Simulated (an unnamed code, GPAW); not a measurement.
# VSeS (model structure) sheet: optical absorption, part 2 of 2

Wanted: the polarisability per area and the absorbance of a VSeS (model structure) sheet. The structure is a model built here, which may or may not match a known phase. The cell is first relaxed with the unnamed code.

GPAW 26.7.0; DFT, revPBE, plane-wave PAW (GPAW data sets), scalar-relativistic, RPA, optical limit.

So far: Set-up; Relaxation.

## 3. Ground state

First the ground state: is it a metal or has it a gap?

This step: DFT, revPBE, plane-wave PAW (GPAW data sets), scalar-relativistic, ground state (GPAW 26.7.0).

The cell differs from the one that the last finished run ended in (c 29.723 → 19.067 Å).

File gs.py:

```python
from ase import Atoms
from ase.dft.bandgap import bandgap
from gpaw import GPAW, PW, FermiDirac

atoms = Atoms(['Se', 'V', 'S'],
              cell=[[3.308561980416, -0.000000002893, 0.000000000000],
                    [-1.654280987702, 2.865298726483, 0.000000000000],
                    [0.000000000000, 0.000000000000, 19.067000000000]],
              scaled_positions=[[0.666666666667, 0.333333333333, 0.420520631300],
                                [0.333333333333, 0.666666666667, 0.506637298100],
                                [1.000000000000, 0.000000000000, 0.579479368700]],
              pbc=[True, True, False])
atoms.set_initial_magnetic_moments([0.0, 2.0, 0.0])
atoms.calc = GPAW(mode=PW(500), xc='revPBE', kpts={'size': (8, 8, 1), 'gamma': True},
                  occupations=FermiDirac(0.05), maxiter=150, txt='gs.txt')
print('energy (eV)', atoms.get_potential_energy())
print('Fermi level (eV)', atoms.calc.get_fermi_level())
print('valence electrons', atoms.calc.get_number_of_electrons())
print('gap (eV)', bandgap(atoms.calc, output=None)[0])
print('direct gap (eV)', bandgap(atoms.calc, direct=True, output=None)[0])
print('moments', atoms.get_magnetic_moments().round(3).tolist())
atoms.calc.write('gs.gpw')
```

Command:

```sh
OMP_NUM_THREADS=1 python gs.py
```

Numbers of over 12 decimals in the logs are rounded to 6 here.

The program printed:

```text
__  _  _
 | _ |_)|_||  |
 |__||  | ||/\| - 26.7.0

Versions:
  Python: 3.12.14
  ASE:    3.29.0
  Numpy:  2.5.5
  Scipy:  1.18.1
  Libxc:  7.0.0

Input parameters:
  mode=PW(ecut=500.0),
  kpts=MonkhorstPack(size=(8, 8, 1), gamma=True),
  maxiter=150,
  occupations=Occupations(name='fermi-dirac', width=0.05, fixmagmom=False),
  xc=XC(name='revPBE')

Diagonalizing LCAO Hamiltonian
Converting LCAO to pw mode

               S
         V

            Se

Atoms  # Å, Bohr magnetons
|   | symbol |        x |         y |         z |    initial magnetic moments |
| 0 |     Se | 1.654281 |  0.955100 |  8.018067 | ( 0.0000,  0.0000,  0.0000) |
| 1 |      V | 0.000000 |  1.910199 |  9.660053 | ( 0.0000,  0.0000,  2.0000) |
| 2 |      S | 3.308562 | -0.000000 | 11.048933 | ( 0.0000,  0.0000,  0.0000) |

Unit cell  # Å
| periodic |         x |         y |         z |   lengths |     angles |
|      yes |  3.308562 | -0.000000 |  0.000000 |  3.308562 |  90.000000 |
|      yes | -1.654281 |  2.865299 |  0.000000 |  3.308562 |  90.000000 |
|       no |  0.000000 |  0.000000 | 19.067000 | 19.067000 | 120.000000 |

Number of symmetries: 6
Symmetry operations  # r_c * U_cc + t_c -> r_c
|   | kind |            matrix            |
| 0 |  σ   |  1, 1, 0,  0,-1, 0,  0, 0, 1 |
| 1 |  E   |  1, 0, 0,  0, 1, 0,  0, 0, 1 |
| 2 |  C3  |  0, 1, 0, -1,-1, 0,  0, 0, 1 |
| 3 |  σ   |  0,-1, 0, -1, 0, 0,  0, 0, 1 |
| 4 |  σ   | -1, 0, 0,  1, 1, 0,  0, 0, 1 |
| 5 |  C3  | -1,-1, 0,  1, 0, 0,  0, 0, 1 |

BZ-sampling:
  Number of BZ points: 64
  Number of IBZ points: 10

  Monkhorst-Pack size: [8, 8, 1]
  Monkhorst-Pack shift: [0.0625, 0.0625, 0.0]

K-points  # in reciprocal-cell coordinates
|   |                                coordinates |     weight |
| 0 | (  0.00000000,   0.00000000,   0.00000000) | 0.01562500 |
| 1 | (  0.12500000,   0.00000000,   0.00000000) | 0.09375000 |
| 2 | (  0.25000000,  -0.12500000,   0.00000000) | 0.09375000 |
| 3 | (  0.25000000,   0.00000000,   0.00000000) | 0.09375000 |
| 4 | (  0.37500000,  -0.12500000,   0.00000000) | 0.18750000 |
| 5 | (  0.37500000,   0.00000000,   0.00000000) | 0.09375000 |
| 6 | (  0.37500000,   0.37500000,   0.00000000) | 0.09375000 |
| 7 | (  0.50000000,   0.25000000,   0.00000000) | 0.09375000 |
| 8 | (  0.50000000,   0.37500000,   0.00000000) | 0.18750000 |
| 9 | (  0.50000000,   0.50000000,   0.00000000) | 0.04687500 |

Plane wave coefficients: 4640
Cutoff: 500.0 eV

Spin-components: 2 (collinear spins)
Bands:           21
Projectors:      16
Spin-degeneracy: 1
Datatype:        complex128

Parallelization:
  kpt:    1
  domain: 1
  band:   1

Density:
  Valence electrons: 25.0
  Components: 2
  Grid points: [ 18  18 100]
  Charge: 0.0  # |e|

Potential:
  Grid points: [ 18  18 100]

species:
  Se:
    name:    Selenium
    id:
    Z:       34.0
    valence: 6
    core:    28
    charge:  0.0  # [|e|]
    compensation charges:
      type: gauss
      rc: 0.27  # [Å]
      lmax: 2
    cutoffs:
      filter: 1.77  # [Å]
      core: 2.67  # [Å]
    projectors
    | kind |    occ | energy [eV] | rcut [Å] |
    |   4s |  2.000 |     -17.218 |    0.847 |
    |   4p |  4.000 |      -6.473 |    1.005 |
    |    s |        |       9.994 |    0.847 |
    |    p |        |      20.738 |    1.005 |
    |    d |        |       0.000 |    0.847 |

    Using partial waves for Se as LCAO basis

  V:
    name:    Vanadium
    id:
    Z:       23.0
    valence: 13
    core:    10
    charge:  0.0  # [|e|]
    compensation charges:
      type: gauss
      rc: 0.37  # [Å]
      lmax: 2
    cutoffs:
      filter: 2.14  # [Å]
      core: 0.96  # [Å]
    projectors
    | kind |    occ | energy [eV] | rcut [Å] |
    |   3s |  2.000 |     -70.282 |    1.254 |
    |   4s |  2.000 |      -4.656 |    1.254 |
    |   3p |  6.000 |     -44.052 |    1.281 |
    |   4p |  0.000 |      -1.427 |    1.281 |
    |   3d |  3.000 |      -5.113 |    1.169 |
    |    d |        |      22.099 |    1.169 |

    Using partial waves for V as LCAO basis

  S:
    name:    Sulfur
    id:
    Z:       16.0
    valence: 6
    core:    10
    charge:  0.0  # [|e|]
    compensation charges:
      type: gauss
      rc: 0.24  # [Å]
      lmax: 2
    cutoffs:
      filter: 1.77  # [Å]
      core: 1.66  # [Å]
    projectors
    | kind |    occ | energy [eV] | rcut [Å] |
    |   3s |  2.000 |     -17.230 |    0.974 |
    |   3p |  4.000 |      -6.978 |    0.979 |
    |    s |        |       9.981 |    0.974 |
    |    p |        |      20.234 |    0.979 |
    |    d |        |       0.000 |    0.900 |

    Using partial waves for S as LCAO basis

Reference energy: -102792.545206  # eV

eigensolver:
  PPCG
  Converge bands: occupied
  niter=2

density mixing:
  MSR1-Mixer
  Pratt-step length: 0.05
  Maximum mixing coefficient: 0.75
  Old densities: 10
  SVD Regularization: 0.005
  Good broyden scale: 1.0
  Trust region scale: 1.0
  Backstep threshold: 4.0
  History deletion threshold: 6.0
  Fourier metric: weight=20.0, sigma=0.015

occupation numbers:
  Fermi-Dirac:
    width: 0.0500  # eV

poisson solver:
  ecut: 4000.0  # eV

xc functional:
  name: revPBE with 2 nearest neighbor stencil

convergence criteria:
- Maximum [total energy] change in last 3 cyles: 0.0005 eV / valence electron
- Maximum integral of absolute [dens]ity change: 0.0001 electrons / valence electron
- Maximum integral of absolute [eigenst]ate change: 4e-08 eV^2 / valence electron
maximum number of iterations: 150

SCF iterations
|iter     |      energy | eigst |  dens |  magmom |
|iter:   1||  -17.638917 | +0.35 |       |  +2.0019|
|iter:   2||  -17.605401 | -0.81 | -0.99 |  +1.9511|
|iter:   3||  -18.575158 | -0.87 | -1.02 |  +1.3217|
|iter:   4||  -18.587885 | -0.34 | -1.06 |  +1.3367|
|iter:   5||  -17.472414 | -0.91 | -1.07 |  +1.2007|
|iter:   6||  -17.492621 | -2.45 | -1.58 |  +0.9094|
|iter:   7||  -17.506388 | -2.64 | -2.02 |  +0.8274|
|iter:   8||  -17.496050 | -3.03 | -1.82 |  +0.7991|
|iter:   9||  -17.498003c| -3.59 | -2.34 |  +0.7611|
|iter:  10||  -17.498067c| -4.54 | -2.65 |  +0.7596|
|iter:  11||  -17.498075c| -4.74 | -3.13 |  +0.7554|
|iter:  12||  -17.498065c| -5.53 | -3.65 |  +0.7537|
|iter:  13||  -17.498058c| -6.15 | -4.08c|  +0.7527|
|iter:  14||  -17.498058c| -7.07 | -4.63c|  +0.7525|
|iter:  15||  -17.498058c| -7.49c| -5.14c|  +0.7524|

Converged in 15 steps
Energy contributions relative to reference atoms: (reference = -102792.545206)

Energy contributions:
  Kinetic:          10.831278
  Coulomb:         -13.080483
  Zero:              0.177660
  External:          0.000000
  Xc:              -15.422277
  Entropy:          -0.008474
  Spinorbit:         0.000000
  ----------------------------
  Free energy:     -17.502295
  Extrapolated:    -17.498058

dipole moment: (-5.126703, -9.311333, -0.035445)  # |e|*Ang

Total magnetic moment: (0.000000, 0.000000, 0.752428)

Local magnetic moments
|        x |        y |         z |
| 0.000000 | 0.000000 | -0.056943 |  # Se   0
| 0.000000 | 0.000000 |  0.769207 |  # V    1
| 0.000000 | 0.000000 | -0.026598 |  # S    2

Fermi level: -1.368
Eigenvalues  # (at kpt = [0.000, 0.000, 0.000])
| band index |      eig [eV] | occ [0-1] |      eig [eV] | occ [0-1] |
|          0 |       -66.730 |     1.000 |       -65.923 |     1.000 |
|        ... |               |           |               |           |
|          4 |       -15.703 |     1.000 |       -15.738 |     1.000 |
|          5 |       -14.580 |     1.000 |       -14.622 |     1.000 |
|          6 |        -6.654 |     1.000 |        -6.509 |     1.000 |
|          7 |        -4.181 |     1.000 |        -3.957 |     1.000 |
|          8 |        -4.181 |     1.000 |        -3.957 |     1.000 |
|          9 |        -3.489 |     1.000 |        -3.477 |     1.000 |
|         10 |        -1.957 |     1.000 |        -1.103 |     0.005 |
|         11 |        -1.957 |     1.000 |        -1.102 |     0.005 |
|         12 |        -1.497 |     0.930 |        -0.850 |     0.000 |
|         13 |        -0.774 |     0.000 |        -0.850 |     0.000 |
|         14 |        -0.774 |     0.000 |        -0.729 |     0.000 |
|         15 |         1.737 |     0.000 |         1.899 |     0.000 |
|         16 |         1.737 |     0.000 |         1.899 |     0.000 |
|         17 |         2.990 |     0.000 |         3.024 |     0.000 |
|         18 |         3.493 |     0.000 |         3.521 |     0.000 |
|        ... |               |           |               |           |
|         20 |         5.120 |     0.000 |         5.208 |     0.000 |

No gap
No difference between direct/indirect transitions
vacuum-level: 3.757  # V

--- standard output ---
energy (eV) -17.498058
Fermi level (eV) -1.367522
valence electrons 25.0
gap (eV) 0.0
direct gap (eV) 0.0
moments [-0.057, 0.769, -0.027]
```

Read-outs, printed or worked out from the files:

| Item | Value |
| --- | --- |
| energy | -17.50 eV |
| Fermi energy | -1.368 eV |
| electrons | 25 |
| site moments | -0.057, 0.769, -0.027 μB |

There are states at the Fermi level within the smearing, so the occupations stay smeared and the carriers get a Drude term.

## 4. Bands for the response

The response needs many more empty bands than the density does.

This step: DFT, revPBE, plane-wave PAW (GPAW data sets), scalar-relativistic, bands at fixed density (GPAW 26.7.0).

File nscf.py:

```python
from ase.dft.bandgap import bandgap
from gpaw import GPAW, FermiDirac

calc = GPAW('gs.gpw').fixed_density(kpts={'size': (30, 30, 1), 'gamma': True}, nbands=53, convergence={'bands': 47},
                                    occupations=FermiDirac(0.05), txt='nscf.txt')
print('gap (eV)', bandgap(calc, output=None)[0])
print('direct gap (eV)', bandgap(calc, direct=True, output=None)[0])
print('top band over the Fermi level (eV)', min(calc.get_eigenvalues(kpt=k)[46] for k in range(len(calc.get_ibz_k_points()))) - calc.get_fermi_level())
calc.write('full.gpw', mode='all')
```

Command:

```sh
OMP_NUM_THREADS=1 python nscf.py
```

The program printed:

```text
Diagonalizing LCAO Hamiltonian
Converting LCAO to pw mode
convergence criteria:
- Maximum integral of absolute [eigenst]ate change: 4e-08 eV^2 / valence electron
maximum number of iterations: 150

SCF iterations
|iter     |      energy | eigst |  dens |  magmom |
|iter:   1||             | +3.50 |       |  +0.7524|
|iter:   2||             | +2.24 |       |  +0.7524|
|iter:   3||             | +1.50 |       |  +0.7524|
|iter:   4||             | +0.57 |       |  +0.7524|
|iter:   5||             | -0.26 |       |  +0.7524|
|iter:   6||             | -1.13 |       |  +0.7524|
|iter:   7||             | -1.90 |       |  +0.7524|
|iter:   8||             | -2.71 |       |  +0.7524|
|iter:   9||             | -3.43 |       |  +0.7524|
|iter:  10||             | -4.19 |       |  +0.7524|
|iter:  11||             | -4.84 |       |  +0.7524|
|iter:  12||             | -5.51 |       |  +0.7524|
|iter:  13||             | -6.06 |       |  +0.7524|
|iter:  14||             | -6.61 |       |  +0.7524|
|iter:  15||             | -7.04 |       |  +0.7524|
|iter:  16||             | -7.47c|       |  +0.7524|
SCF steps: 16
  __  _  _
 | _ |_)|_||  |
 |__||  | ||/\| - 26.7.0

Versions:
  Python: 3.12.14
  ASE:    3.29.0
  Numpy:  2.5.5
  Scipy:  1.18.1
  Libxc:  7.0.0

Input parameters:
  mode=PW(ecut=500.0),
  convergence={'bands': 47},
  gpts=array([ 18,  18, 100]),
  kpts=MonkhorstPack(size=(30, 30, 1), gamma=True),
  maxiter=150,
  nbands=53,
  occupations=Occupations(name='fermi-dirac', width=0.05, fixmagmom=False),
  parallel={},
  xc=XC(name='revPBE')

--- standard output ---
gap (eV) 0.0
direct gap (eV) 0.0
top band over the Fermi level (eV) 17.530830
```

## 5. Dielectric function, RPA

Transitions between filled and empty bands, summed over the zone, give the optical response, so mesh, band count and broadening shape it.

The induced potential is part of this response.

This step: DFT, revPBE, plane-wave PAW (GPAW data sets), scalar-relativistic, RPA, optical limit (GPAW 26.7.0).

File df.py:

```python
from gpaw.response.df import DielectricFunction

df = DielectricFunction('full.gpw', frequencies={'type': 'nonlinear', 'domega0': 0.03, 'omega2': 8},
                        ecut=50,
                        eta=0.05,
                        nbands=47,
                        truncation='2D',
                        rate=0.03,
                        txt='df.txt')
for direction in ['x', 'z']:
    df.get_polarizability(xc='RPA', direction=direction, filename=f'df_{direction}.csv')
```

Command:

```sh
OMP_NUM_THREADS=1 python df.py
```

The program printed:

```text
Using integrator: PointIntegrator
NonLinearFrequencyDescriptor(from 0.000 to 88.070 eV, 529 points)
Nonperiodic BCs:  [False False  True]
Using integrator: PointIntegrator
NonLinearFrequencyDescriptor(from 0.000 to 88.070 eV, 529 points)
Nonperiodic BCs:  [False False  True]
Using integrator: PointIntegrator

Calculating chi0 body with:
    Ground state adapter containing:
    Number of spins: 2
    Number of kpoints: 900
    Number of irreducible kpoints: 91
    Number of completely occupied states: 10
    Number of partially occupied states: 15

    Linear response parametrization:
    q_c: [0.0, 0.0, 0.0]
    Number of frequency points: 529
    Planewave cutoff: 50.0
    Number of bands: 47
    Number of planewaves: 123
    Broadening (eta): 0.05

Integrating chi0 body.

Symmetries of q_c:
    Direct symmetries (Uq -> q): 6
    Indirect symmetries (TUq -> q): 6
In total 12 allowed symmetries.

91 groups of equivalent kpoints. 89.888889% reduction.

Integral kind: spectral function

Calculating chi0 optical extensions with:
    Ground state adapter containing:
    Number of spins: 2
    Number of kpoints: 900
    Number of irreducible kpoints: 91
    Number of completely occupied states: 10
    Number of partially occupied states: 15

    Linear response parametrization:
    Number of frequency points: 529
    Planewave cutoff: 50.0
    Number of bands: 47
    Number of planewaves: 123
    Broadening (eta): 0.05
Integrating chi0 head and wings.

Symmetries of q_c:
    Direct symmetries (Uq -> q): 6
    Indirect symmetries (TUq -> q): 6
In total 12 allowed symmetries.

91 groups of equivalent kpoints. 89.888889% reduction.

Integral kind: spectral function wings

Calculating drude chi0 with:
    Number of frequency points:529
    Plasma frequency decay rate: 0.03 eV

    Ground state adapter containing:
    Number of spins: 2
    Number of kpoints: 900
    Number of irreducible kpoints: 91
    Number of completely occupied states: 10
    Number of partially occupied states: 15

Symmetries of q_c:
    Direct symmetries (Uq -> q): 6
    Indirect symmetries (TUq -> q): 6
In total 12 allowed symmetries.

91 groups of equivalent kpoints. 89.888889% reduction.

Integral kind: intraband
Plasma frequency:
[[1.6 +0.j 0.  -0.j 0.  +0.j]
 [0.  -0.j 1.6 +0.j 0.  -0.j]
 [0.  +0.j 0.  -0.j 0.01-0.j]]
```

The absorbance of the free sheet, E ∥ x has structure finer than the step of the table below, so its rows give means over 0.5 eV, whole bins alone (the curve runs from 0.305 to 17.5 eV). Peaks (eV: height): 1.18: 11.4, 2.74: 7.41, 3.85: 12.8, 9.35: 11.1, 10.45: 12.4, 13.00: 7.52.

Sum at mesh points, not converged in k. The absorbance of the free sheet, E ∥ x by photon energy; means over each step:

photon energy (eV), absorbance of the free sheet, E ∥ x (%) and a bar from the least value:
```
      1.0        9.3 ####################
      1.5        6.3 #########
      2.0        5.3 #####
      2.5        6.6 ##########
      3.0        7.1 ############
      3.5        9.1 ####################
      4.0       11.9 ##############################
      4.5       10.6 #########################
      5.0       10.4 ########################
      5.5        7.3 #############
      6.0        4.8 ###
      6.5        4.5 ##
      7.0        3.9 
      7.5        5.4 ######
      8.0        6.1 ########
      8.5        7.8 ###############
      9.0        9.5 #####################
      9.5       10.7 ##########################
     10.0       10.1 #######################
     10.5       11.4 ############################
     11.0        9.6 ######################
     11.5        7.4 #############
     12.0        6.8 ###########
     12.5        6.2 #########
     13.0        7.4 #############
     13.5        6.5 ##########
     14.0        6.2 #########
     14.5        5.8 #######
     15.0        5.0 ####
     15.5        5.1 ####
     16.0        4.5 ##
     16.5        4.8 ###
     17.0        4.7 ###
```

Sum at mesh points, not converged in k. Table of Im polarisability per area by photon energy; read off at these points:

```
photon energy (eV)  E ∥ x (Å)  E ∥ z (Å)
              0.50       12.2    0.00157
              1.00       16.8    0.00458
              1.14       17.7    0.00420
              1.50       6.59    0.00308
              2.00       4.16    0.00288
              2.50       4.57    0.00534
              3.00       3.95    0.00968
              3.50       4.18    0.00626
              3.85       6.04    0.00640
              4.00       5.57    0.00745
              4.50       4.21    0.00717
              5.00       3.63     0.0118
              5.50       2.34     0.0164
              6.00       1.28     0.0204
              6.50       1.17     0.0936
              7.00      0.861     0.0604
              7.50       1.20      0.106
              8.00       1.23      0.102
              8.50       1.46     0.0921
              9.00       1.80     0.0739
              9.50       2.06     0.0553
             10.00       1.77     0.0716
             10.50       2.08      0.114
             11.00       1.60      0.115
             11.50       1.02      0.133
             12.00      0.982      0.149
             12.50      0.818      0.202
             13.00      0.984      0.193
             13.50      0.829      0.180
             14.00      0.751      0.160
             14.50      0.685      0.150
             15.00      0.561      0.175
             15.50      0.572      0.224
             16.00      0.459      0.250
             16.50      0.487      0.272
             17.00      0.453      0.359
             17.07      0.454      0.371
```

## 6. Results

**Reading.** At this level (revPBE, RPA) the VSeS sheet is metallic or nearly so and absorbs 4.9 % of green light at normal incidence. The carriers' damping of 0.03 eV is typed, not computed; it shapes the response at the lowest energies. The magnetic state comes from one start and need not be the lowest. The curves end at 17 eV, about where the summed bands run out. GPAW gives the polarisability directly, with the Coulomb interaction cut off across the sheet. In this version of GPAW the matrix elements of the optical limit are incomplete, which can lower ε − 1 by up to a tenth where first-row anions or d states rule, and shift it by more in d metals. GPAW's carrier term has the form −ωp²/(ω + i·rate)², which damps like twice the rate and fails at low energy, so the curves leave the lowest energies out. The sum runs over mesh points 0.07 Å⁻¹ apart with no interpolation, so peaks are partly noise of the mesh, and the Drude plasma energy, a sum over the Fermi surface, isn't converged.

[Machine, clock and banner lines and Python warnings are left out of the logs.]

[Logs are printed without paths, hosts, clocks, repeated set-up lines and the standing remarks that a program may print on its own settings, such as how far it seeks lower states.]

[Hosts, paths, dates, database ids (printed as entryN), source tags and the programs' standing remarks are cut or masked in the printed files.]
